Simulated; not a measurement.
# Charge state +1 of Y_Al in AlN (F-43m)

Aim: the structure, spin and electronic states of Y_Al in AlN (F-43m) with charge +1. The model is a cell of 54 host atoms with 1 Al taken out and 1 Y put in.

Method: plane-wave PAW DFT, r2SCAN; relaxation and single points of a defect supercell at fixed charge in a uniform background.

**1. The starting structure**

The cell holds 54 atoms: 26 Al, 27 N and 1 Y. Its edges and angles: a = 9.269 Å, b = 9.269 Å, c = 9.269 Å, α = 60.0°, β = 60.0°, γ = 60.0°. It derives from AlN (space group F-43m). Nearest the centre at fractional (0.333, 0.667, 0.667): Y35 at 0.00 Å, N34 at 1.89 Å, N18 at 1.89 Å, N30 at 1.89 Å, N36 at 1.89 Å, Al23 at 3.09 Å, Al31 at 3.09 Å, Al21 at 3.09 Å. The cell carries charge +1.

Coordinates:

```xyz
54
Lattice="0.0000 6.5542 6.5542 6.5542 0.0000 6.5542 6.5542 6.5542 0.0000" Properties=species:S:1:pos:R:3 pbc="T T T"
Al    0.0000    0.0000    0.0000
N     1.0924    1.0924    1.0924
Al    2.1847    2.1847    0.0000
N     3.2771    3.2771    1.0924
Al    4.3695    4.3695    0.0000
N     5.4618    5.4618    1.0924
Al    2.1847    0.0000    2.1847
N     3.2771    1.0924    3.2771
Al    4.3695    2.1847    2.1847
N     5.4618    3.2771    3.2771
Al    6.5542    4.3695    2.1847
N     7.6466    5.4618    3.2771
Al    4.3695    0.0000    4.3695
N     5.4618    1.0924    5.4618
Al    6.5542    2.1847    4.3695
N     7.6466    3.2771    5.4618
Al    8.7389    4.3695    4.3695
N     9.8313    5.4618    5.4618
Al    0.0000    2.1847    2.1847
N     1.0924    3.2771    3.2771
Al    2.1847    4.3695    2.1847
N     3.2771    5.4618    3.2771
Al    4.3695    6.5542    2.1847
N     5.4618    7.6466    3.2771
Al    2.1847    2.1847    4.3695
N     3.2771    3.2771    5.4618
Al    4.3695    4.3695    4.3695
N     5.4618    5.4618    5.4618
Al    6.5542    6.5542    4.3695
N     7.6466    7.6466    5.4618
Al    4.3695    2.1847    6.5542
N     5.4618    3.2771    7.6466
Al    6.5542    4.3695    6.5542
N     7.6466    5.4618    7.6466
Y     8.7389    6.5542    6.5542
N     9.8313    7.6466    7.6466
Al    0.0000    4.3695    4.3695
N     1.0924    5.4618    5.4618
Al    2.1847    6.5542    4.3695
N     3.2771    7.6466    5.4618
Al    4.3695    8.7389    4.3695
N     5.4618    9.8313    5.4618
Al    2.1847    4.3695    6.5542
N     3.2771    5.4618    7.6466
Al    4.3695    6.5542    6.5542
N     5.4618    7.6466    7.6466
Al    6.5542    8.7389    6.5542
N     7.6466    9.8313    7.6466
Al    4.3695    4.3695    8.7389
N     5.4618    5.4618    9.8313
Al    6.5542    6.5542    8.7389
N     7.6466    7.6466    9.8313
Al    8.7389    8.7389    8.7389
N     9.8313    9.8313    9.8313
```

Known beforehand: the electronic dielectric constant, 4.64, and the static one, 8.51, computed on the host (DFPT, PBEsol, on the r2SCAN cell), and a cell off the functional's own equilibrium shifts the ionic part.

The cell's shortest repeat is 9.3 Å.

The run is spin-polarised, with the moment locked to 1 μB.

**2. Relaxation, r2SCAN**

Random displacements of about 0.05 Å break the site symmetry at the start, so that the relaxation can reach a distorted minimum if there is one. Forces are taken at one point at (¼, ¼, ¼). The cell holds 1 electron fewer than the neutral one, with a uniform background that keeps it neutral on the whole. The electron count is odd, so at least one spin is unpaired; this run locks the moment at 1 μB.

qp1_M1.relax/input.yaml reads:

```yaml
crystal:
  lattice:
    - [0.0, 6.55418986, 6.55418986]
    - [6.55418986, 0.0, 6.55418986]
    - [6.55418986, 6.55418986, 0.0]
  atoms:
    - { symbol: Al, position: [0.0, 0.0, 0.0] }
    - { symbol: "N", position: [0.08333333, 0.08333333, 0.08333333] }
    - { symbol: Al, position: [0.0, 0.0, 0.33333333] }
    - { symbol: "N", position: [0.08333333, 0.08333333, 0.41666667] }
    - { symbol: Al, position: [0.0, 0.0, 0.66666667] }
    - { symbol: "N", position: [0.08333333, 0.08333333, 0.75] }
    - { symbol: Al, position: [0.0, 0.33333333, 0.0] }
    - { symbol: "N", position: [0.08333333, 0.41666667, 0.08333333] }
    - { symbol: Al, position: [0.0, 0.33333333, 0.33333333] }
    - { symbol: "N", position: [0.08333333, 0.41666667, 0.41666667] }
    - { symbol: Al, position: [0.0, 0.33333333, 0.66666667] }
    - { symbol: "N", position: [0.08333333, 0.41666667, 0.75] }
    - { symbol: Al, position: [0.0, 0.66666667, 0.0] }
    - { symbol: "N", position: [0.08333333, 0.75, 0.08333333] }
    - { symbol: Al, position: [0.0, 0.66666667, 0.33333333] }
    - { symbol: "N", position: [0.08333333, 0.75, 0.41666667] }
    - { symbol: Al, position: [0.0, 0.66666667, 0.66666667] }
    - { symbol: "N", position: [0.08333333, 0.75, 0.75] }
    - { symbol: Al, position: [0.33333333, 0.0, 0.0] }
    - { symbol: "N", position: [0.41666667, 0.08333333, 0.08333333] }
    - { symbol: Al, position: [0.33333333, 0.0, 0.33333333] }
    - { symbol: "N", position: [0.41666667, 0.08333333, 0.41666667] }
    - { symbol: Al, position: [0.33333333, 0.0, 0.66666667] }
    - { symbol: "N", position: [0.41666667, 0.08333333, 0.75] }
    - { symbol: Al, position: [0.33333333, 0.33333333, 0.0] }
    - { symbol: "N", position: [0.41666667, 0.41666667, 0.08333333] }
    - { symbol: Al, position: [0.33333333, 0.33333333, 0.33333333] }
    - { symbol: "N", position: [0.41666667, 0.41666667, 0.41666667] }
    - { symbol: Al, position: [0.33333333, 0.33333333, 0.66666667] }
    - { symbol: "N", position: [0.41666667, 0.41666667, 0.75] }
    - { symbol: Al, position: [0.33333333, 0.66666667, 0.0] }
    - { symbol: "N", position: [0.41666667, 0.75, 0.08333333] }
    - { symbol: Al, position: [0.33333333, 0.66666667, 0.33333333] }
    - { symbol: "N", position: [0.41666667, 0.75, 0.41666667] }
    - { symbol: "Y", position: [0.33333333, 0.66666667, 0.66666667] }
    - { symbol: "N", position: [0.41666667, 0.75, 0.75] }
    - { symbol: Al, position: [0.66666667, 0.0, 0.0] }
    - { symbol: "N", position: [0.75, 0.08333333, 0.08333333] }
    - { symbol: Al, position: [0.66666667, 0.0, 0.33333333] }
    - { symbol: "N", position: [0.75, 0.08333333, 0.41666667] }
    - { symbol: Al, position: [0.66666667, 0.0, 0.66666667] }
    - { symbol: "N", position: [0.75, 0.08333333, 0.75] }
    - { symbol: Al, position: [0.66666667, 0.33333333, 0.0] }
    - { symbol: "N", position: [0.75, 0.41666667, 0.08333333] }
    - { symbol: Al, position: [0.66666667, 0.33333333, 0.33333333] }
    - { symbol: "N", position: [0.75, 0.41666667, 0.41666667] }
    - { symbol: Al, position: [0.66666667, 0.33333333, 0.66666667] }
    - { symbol: "N", position: [0.75, 0.41666667, 0.75] }
    - { symbol: Al, position: [0.66666667, 0.66666667, 0.0] }
    - { symbol: "N", position: [0.75, 0.75, 0.08333333] }
    - { symbol: Al, position: [0.66666667, 0.66666667, 0.33333333] }
    - { symbol: "N", position: [0.75, 0.75, 0.41666667] }
    - { symbol: Al, position: [0.66666667, 0.66666667, 0.66666667] }
    - { symbol: "N", position: [0.75, 0.75, 0.75] }
  host:
    repeats: [3, 3, 3]
    atoms:
      - { symbol: Al, position: [0.0, 0.0, 0.0] }
      - { symbol: "N", position: [0.25, 0.25, 0.25] }
total_charge: 1
basis:
  ecutwfc: 500
  xc_grid: 2
hamiltonian:
  xc: r2scan
  pseudopotentials: { kind: paw, paw: { folder: soft_1 } }
kpoints:
  mp_grid: { grid: [1, 1, 1], shift: [0.25, 0.25, 0.25] }
magnetization:
  spin_polarized: true
  initial_magnetization: 1
  spin_locking: { lock_magnetization: hard }
scf:
  occupations: { method: fixed }
  max_iter: 60
output:
  forces: true
  charged_corrections:
    epsilon: 4.64
    static_epsilon: 8.51
    defect_position: [0.333333, 0.666667, 0.666667]
relax:
  f_tol: 0.02
  max_steps: 80
  random_displacement: { amplitude: 0.05, seed: 612 }
checkpoint:
  write: "../qp1_M1.relax.run"
  compress: false
  write_wavefunctions: true
  write_every: 100000
```

The run is started by

```console
$ dft run input.yaml --threads 4 --pin off --max-ram 7536MiB --backend cpu --events-out ev --progress --plain --runs-dir out
```

Numbers of over 12 decimals in the logs are rounded to 6 here.

The program printed:

```text
[... repeated set-up lines and file paths are left out, and long positions are rounded to six places ...]
Warning: This run holds its total moment fixed (magnetization.spin_locking.lock_magnetization: hard) and mixes its density by anderson or broyden (scf.mixing.algorithm, typed or taken by auto). [...]
Engine: dft, aarch64-unknown-linux-gnu
Pseudopotentials: kind: paw
Pseudopotential: Al, paw, valence charge 3, recommended cutoff 500 eV (meta_gga), soft_1/Al.paw
Pseudopotential: N, paw, valence charge 5, recommended cutoff 500 eV (meta_gga), soft_1/N.paw
Pseudopotential: Y, paw, valence charge 11, recommended cutoff 500 eV (meta_gga), soft_1/Y.paw
Functional definition: r2SCAN
  parameter k0 = 0.174
  parameter k1 = 0.065
  parameter a1 = 4.9479
  exchange = r2scan_x(k0 = k0, k1 = k1, a1 = a1)
  correlation = r2scan_c
Crystal: 54 atoms, lattice volume = 563.102 Å³
Basis set: ecut = 500 eV, 14331 PW (Γ), exchange–correlation on 144×144×144 points (8 copies of the dense FFT grid, shifted against one another)
Bands: 166, of which v1, the nominal top of the filled ones, is band 112 counted from 1 (111 counted from 0)
Symmetry: 1 space group operations
k-points: 1
Non-local potential: Al, projectors of the file, l = 0: 2, l = 1: 2, l = 2: 1
Non-local potential: N, projectors of the file, l = 0: 2, l = 1: 2, l = 2: 1
Non-local potential: Y, projectors of the file, l = 0: 3, l = 1: 2, l = 2: 2, l = 3: 1
PAW form: soft (Blöchl's): semilocal exchange-correlation on the pseudo side does not see the compensation charge
PAW frozen core: Al, regenerated for the run's functional (the file was generated under x = pbe(κ = 0.804, μ = 0.219515), c = pbe(β = 0.066725))
PAW frozen core: N, regenerated for the run's functional (the file was generated under x = pbe(κ = 0.804, μ = 0.219515), c = pbe(β = 0.066725))
PAW frozen core: Y, regenerated for the run's functional (the file was generated under x = pbe(κ = 0.804, μ = 0.219515), c = pbe(β = 0.066725))
PAW one-centre angular grid: Al, 302 points (default); XC on 160 Gauss nodes
PAW one-centre angular grid: N, 302 points (default); XC on 160 Gauss nodes
PAW one-centre angular grid: Y, 590 points (default); XC on 160 Gauss nodes
Initial density: superposition of atomic densities (chi_scale 0.1, normalization cell, long waves kept (reshape's long-wave potential 0.16 eV rms))
Starting moments: Σ|m| = 1 μB on 54 of 54 sites
Initial wavefunctions: pseudopotential atomic-orbital guess
Functional: x = r2scan, c = r2scan; τ floored in thin density (d = 2e-4 eV/Å³)
SCF iter   1: F=—  HF=-28421.527775 eV  |F-HF|=—  |Δ(HF+E_count)|=         —  Δρ=7.08e-2 (↑7.08e-2 ↓6.96e-2)  dr2=1.48e2  dr2_τ=3.92e0  dr2_m=8.87e-2  M=1.000 μB ∫|m|=1.010 μB  β_m=1.20  ethr=3.10e-3  ⟨swp⟩=4.0  Hψ=1090  notcnv=0  defer=96
preconditioner: auto → Resta (q_TF=auto, 2.338 Å⁻¹)  ε∞=3.4  [insulator: Δε(μ)=0.046 eV  Ē_g=14.868 eV  n_scr=112 (ndim 8)  ℏωp=22.9 eV  f_vac=0.000  ε∞_Penn≈3.4]
spin=Collinear: Resta preconditioning applied to the charge; magnetization (m = ρ↑ − ρ↓) channel mixes plain (no charge-response kernel on spin).
SCF iter   2: F=—  HF=-28391.631423 eV  |F-HF|=—  |Δ(HF+E_count)|=    2.99e1  Δρ=3.72e-2 (↑3.72e-2 ↓3.69e-2)  dr2=4.48e1  dr2_τ=2.94e-1  dr2_m=3.46e-3  M=1.000 μB ∫|m|=1.152 μB  β_m=1.20  ethr=3.10e-3  ⟨swp⟩=3.0  Hψ=586  notcnv=0  defer=101  κ⁻¹=1.0e0(r=1)
SCF iter   3: F=—  HF=-28384.972569 eV  |F-HF|=—  |Δ(HF+E_count)|=    6.66e0  Δρ=2.02e-2 (↑1.80e-2 ↓2.02e-2)  dr2=5.21e0  dr2_τ=7.45e-2  dr2_m=1.18e-1  M=1.000 μB ∫|m|=1.267 μB  β_m=1.20  ethr=3.10e-3  ⟨swp⟩=4.0  Hψ=480  notcnv=0  defer=101  κ⁻¹=8.5e-2(r=2)
SCF iter   4: F=—  HF=-28385.388101 eV  |F-HF|=—  |Δ(HF+E_count)|=   4.16e-1  Δρ=1.34e-2 (↑1.32e-2 ↓1.34e-2)  dr2=2.25e0  dr2_τ=3.04e-2  dr2_m=6.28e-3  M=1.000 μB ∫|m|=1.186 μB  β_m=1.20  ethr=2.34e-3  ⟨swp⟩=2.0  Hψ=353  notcnv=0  defer=104  κ⁻¹=1.2e-2(r=3)
SCF iter   5: F=—  HF=-28385.567187 eV  |F-HF|=—  |Δ(HF+E_count)|=   1.79e-1  Δρ=5.96e-3 (↑5.59e-3 ↓5.96e-3)  dr2=4.25e-1  dr2_τ=7.91e-3  dr2_m=1.25e-2  M=1.000 μB ∫|m|=1.177 μB  β_m=1.20  ethr=1.01e-3  ⟨swp⟩=2.5  Hψ=429  notcnv=0  defer=103  κ⁻¹=3.2e-3(r=4)
SCF iter   6: F=—  HF=-28385.631999 eV  |F-HF|=—  |Δ(HF+E_count)|=   6.48e-2  Δρ=3.88e-3 (↑2.48e-3 ↓3.88e-3)  dr2=1.63e-1  dr2_τ=2.22e-3  dr2_m=9.14e-3  M=1.000 μB ∫|m|=1.163 μB  β_m=1.20  ethr=1.90e-4  ⟨swp⟩=2.0  Hψ=403  notcnv=0  defer=105  κ⁻¹=1.1e-3(r=5)
SCF iter   7: F=—  HF=-28385.633486 eV  |F-HF|=—  |Δ(HF+E_count)|=   1.49e-3  Δρ=1.73e-3 (↑1.69e-3 ↓1.73e-3)  dr2=4.51e-2  dr2_τ=7.03e-4  dr2_m=1.05e-3  M=1.000 μB ∫|m|=1.160 μB  β_m=1.20  ethr=7.30e-5  ⟨swp⟩=2.0  Hψ=457  notcnv=0  defer=105  κ⁻¹=6.1e-4(r=6)
SCF iter   8: F=—  HF=-28385.642770 eV  |F-HF|=—  |Δ(HF+E_count)|=   9.28e-3  Δρ=1.77e-3 (↑8.38e-4 ↓1.77e-3)  dr2=2.71e-2  dr2_τ=6.43e-4  dr2_m=4.47e-3  M=1.000 μB ∫|m|=1.158 μB  β_m=1.20  ethr=2.02e-5  ⟨swp⟩=2.0  Hψ=430  notcnv=0  defer=105  κ⁻¹=9.8e-5(r=7)
SCF iter   9: F=—  HF=-28385.645465 eV  |F-HF|=—  |Δ(HF+E_count)|=   2.70e-3  Δρ=8.47e-4 (↑4.94e-4 ↓8.47e-4)  dr2=8.11e-3  dr2_τ=1.18e-4  dr2_m=5.76e-4  M=1.000 μB ∫|m|=1.156 μB  β_m=1.20  ethr=1.22e-5  ⟨swp⟩=2.0  Hψ=515  notcnv=0  defer=105  κ⁻¹=4.1e-5(r=8)
[...]
relax step   7: F+E_penalty+E_count = -28390.49938821 eV  Δ(F+E_penalty+E_count) = -1.095e-2 eV  max|allowed force component| = 2.626e-2 eV/Å  Δτ_max = 0.0241 Å  (12 SCF iters, accepted)
[...]
relax step   8: F+E_penalty+E_count = -28390.49974961 eV  Δ(F+E_penalty+E_count) = -3.614e-4 eV  max|allowed force component| = 1.369e-2 eV/Å  Δτ_max = 0.0041 Å  (9 SCF iters, accepted)
NSCF: frozen V_eff on 1 k-points
the band table was solved once a step of the walk had ended and its energy, with any forces and stress, was formed, with the checks that follow a solve (1900 applications of the Hamiltonian). They found nothing against the state; [...]
iter 1 solved again at ethr=1.39e-12 eV; its pass at ethr=3.10e-3 eV (dr2=3.11e-9 eV) is discarded
SCF iter   1: F=—  HF=-28390.499750 eV  |F-HF|=—  |Δ(HF+E_count)|=         —  Δρ=5.44e-7 (↑5.44e-7 ↓5.43e-7)  dr2=3.10e-9  dr2_τ=6.02e-11  dr2_m=6.19e-11  M=1.000 μB ∫|m|=1.176 μB  β_m=1.20  ethr=1.39e-12  ⟨swp⟩=2.5  Hψ=1146  notcnv=0
SCF iter   2: F=-28390.499750 eV  HF=-28390.499750 eV  |F-HF|=1.59e-9  |Δ(HF+E_count)|=   1.50e-9  Δρ=4.00e-7 (↑3.96e-7 ↓4.00e-7)  dr2=1.77e-9  dr2_τ=2.72e-11  dr2_m=3.45e-12  M=1.000 μB ∫|m|=1.176 μB  ethr=1.39e-12  ⟨swp⟩=2.0  Hψ=561  notcnv=0
SCF 9 converged in 2 iterations: F = -28390.499750 eV  dr2 = 1.77e-9
NSCF: frozen V_eff on 1 k-points
the band table was solved once a step of the walk had ended and its energy, with any forces and stress, was formed, with the checks that follow a solve (1283 applications of the Hamiltonian). They found nothing against the state; [...]
SCF converged after 2 iterations
Stability not checked: this state was not tested for a lower state beside it, because the mixer in use, unlike msr1, does not test its closes by its own steps (another_mixer; see scf.mixing.algorithm and scf.lower_state_search)
Magnetization: 1.0000 μB (112.0000 up, 111.0000 down)
Absolute magnetization: 1.1777 μB (∫|ρ↑−ρ↓|, with the PAW one-centre terms)
Spin contamination: 0.0061 ħ² per cell (⟨S²⟩ above its minimum at these occupations)
Per-site moments (μB) at R_I (Å): [(7.163844900448082e-6, 0.777814), (0.0012319, 0.779028), (2.8497697224999203e-5, 0.778071), [... 51 left out ...]
Free energy (F): -28390.499750 eV
Harris-Foulkes:  -28390.499750 eV  (|F-HF|=1.59e-9)
Internal energy: -28390.499750 eV  (E = F + TS)
E sigma→0 (E₀):  -28390.499750 eV
Fermi energy:    7.123007 (↑ 7.048771, ↓ 7.123007) eV
--- Per-component energies (eV) ---
  E_band       = 247.123214
  E_kinetic    = 4561.856413
  E_local      = -6290.629514  (includes V_loc(G=0)·N_el)
  E_nonlocal   = 1195.852738
  E_hartree    = 2335.312329
  E_xc         = -2734.426560
  E_vxc        = -3374.891360  (∫ρ·V_xc dr)
  E_paw        = -18692.634270  (= ΣΔE_a)
  E_vpaw       = -696.061799  (= ΣTr[D̂ρ^β])
  E_aug_tail   = -0.000142  (compensation charges beyond the density's cutoff)
  E_vtau       = 180.372251  (kinetic-family band-sum trace: ∫τ·v_τ [+ j·A + Jᵃ·Aᵃ] dr)
  E_ewald      = -8763.315730
  E_core_change = -2.515013  (= ΣΔE_core)
  E_smearing   = -0.000000  (= −TS)
  E_closure    = 0.000000  (closes the sum)
  E_deformation_potential = 17.699891  (in the stress; not in F)
  Σ components = -28390.499750   (vs F -28390.499750, Δ=0.00e0)
--- Forces (eV/Å), atoms counted from 1 ---
  atom   1  Al    -0.00191761    -0.00284796    -0.00054650
  atom   2  N     -0.00067952     0.00180860    -0.00001656
  [... 2 atoms left out ...]
  atom   5  Al    -0.00608288     0.00131697    -0.00776157
  [... 12 atoms left out ...]
  atom  18  N      0.00545749     0.00653073     0.00359606
  [... 4 atoms left out ...]
  atom  23  Al    -0.00392193    -0.00394477    -0.00249806
  [... 1 atom left out ...]
  atom  25  Al     0.00136539     0.00414859     0.00384989
  [... 4 atoms left out ...]
  atom  30  N     -0.00717632     0.00401483    -0.00633310
  atom  31  Al    -0.00398695    -0.00216871    -0.00209061
  [... 2 atoms left out ...]
  atom  34  N     -0.00376280     0.00000468     0.00472002
  atom  35  Y     -0.01445594    -0.00278845     0.01213349
  atom  36  N      0.00551091    -0.00010605     0.00494458
  [... 16 atoms left out ...]
  atom  53  Al    -0.00062539     0.00033114     0.00068592
  [... 1 atom left out ...]
  max |Σ_I F_I| component: 4.11e-2 eV/Å
--- Charged-cell corrections in eV (Makov–Payne, q = +1.000 e, ε = 8.510) ---
  F (periodic)     = -28390.499750  (uncorrected; the corrections below are reported, never added to it)
  E_corr1          = +0.295917  (monopole, q²α_M/2εL)
  F Makov-Payne    = -28390.203833  (F + E_corr1; no measured alignment; for a localised charge, not one spread in a band: unchecked)
  no potential alignment in this run, which stands beside a crystal: run the host's input off dft write-host-input, and read the two finished runs by dft place-levels (neither reads a slab, a wire or a sheet, whose cell leaves a vacuum)
--- Band table (eV) ---
  k-point 0 ↑: bands = ["-33.8182", "-13.8873", "-13.7079", "-13.6422", [... 158 left out ...] "18.5674", "18.6301", "18.6727", "18.7946"]
  k-point 0 ↓: bands = ["-33.7621", "-13.7208", "-13.6432", "-13.6195", [... 158 left out ...] "18.5793", "18.6419", "18.6778", "18.8759"]
--- Relaxed structure (8 steps of the walk, 6 accepted, 0 SCFs on fresh bases) ---
  F+E_penalty+E_count = -28390.49974961 eV   max|allowed force component| = 1.369e-2 eV/Å
  atoms:
    - { symbol: Al, position: [0.001046, -0.000504, 0.001032] }
    - { symbol: N, position: [0.084912, 0.082865, 0.084352] }
    [... 2 atoms left out ...]
    - { symbol: Al, position: [-0.008765, 0.015251, 0.664774] }
    [... 12 atoms left out ...]
    - { symbol: N, position: [0.024907, 0.771884, 0.770016] }
    [... 4 atoms left out ...]
    - { symbol: Al, position: [0.336173, 0.000132, 0.667309] }
    [... 1 atom left out ...]
    - { symbol: Al, position: [0.338283, 0.324279, 0.006355] }
    [... 4 atoms left out ...]
    - { symbol: N, position: [0.433063, 0.383747, 0.759226] }
    - { symbol: Al, position: [0.335790, 0.664708, 0.004339] }
    [... 2 atoms left out ...]
    - { symbol: N, position: [0.426441, 0.754167, 0.396732] }
    - { symbol: Y, position: [0.311307, 0.663334, 0.677653] }
    - { symbol: N, position: [0.423411, 0.754314, 0.758429] }
    [... 16 atoms left out ...]
    - { symbol: Al, position: [0.667781, 0.664968, 0.667472] }
    [... 1 atom left out ...]
```

It took 3.4 min on 4 threads of Arm Neoverse V1, shared host; peak memory 1.9 GiB.

Relaxation path:

```
step  energy less that of the first step (eV)  largest force component (eV/Å)
   1                                   0.0000                          5.2916
   2                                  -4.0952                          1.2995
   3                                  -4.7137                          0.6069
   4                                  -4.6294                          1.0278
   5                                  -4.8423                          0.1918
   6                                  -4.8019                          0.4677
   7                                  -4.8532                          0.0263
   8                                  -4.8536                          0.0137
```

Relaxation steps 4, 6 were tried and not accepted.

The atoms that moved most (Å, from the sites as typed, ahead of the random displacement, the mean shift of all atoms taken out):

```
atom      dx      dy      dz  length
 N18   0.273  -0.265  -0.233   0.446
 N30  -0.157   0.155  -0.102   0.243
 Y35   0.048  -0.085  -0.160   0.188
 N34  -0.105  -0.079   0.097   0.164
 N36   0.082   0.087   0.079   0.143
Al17  -0.020  -0.100  -0.085   0.133
 Al5   0.086  -0.083   0.049   0.129
Al13   0.097   0.022  -0.078   0.127
```

The largest force component ends at 0.0137 eV/Å, within the tolerance of 0.02 eV/Å. The energy fell by 4.85 eV, counted from the randomly displaced start.

Neighbours of Y35 at the end:

```
atom  distance (Å)
 N30         2.128
 N34         2.134
 N36         2.153
 N18         2.170
Al17         3.048
Al13         3.069
Al29         3.083
Al25         3.102
Al33         3.116
 Al5         3.121
Al31         3.154
```

[end of part 1 of 2]

[Logs are printed without paths, hosts, clocks, repeated set-up lines and the standing remarks that a program may print on its own settings, such as how far it seeks lower states.]

[Hosts, paths, dates, database ids (printed as entryN), source tags and the programs' standing remarks are cut or masked in the printed files.]

[A defect's name tells the site on which it was built; relaxed atoms can leave that site.]

[For some hosts the program warned that the k-mesh of the response run may be too coarse for force constants and the static dielectric constant; such warnings are not shown here.]
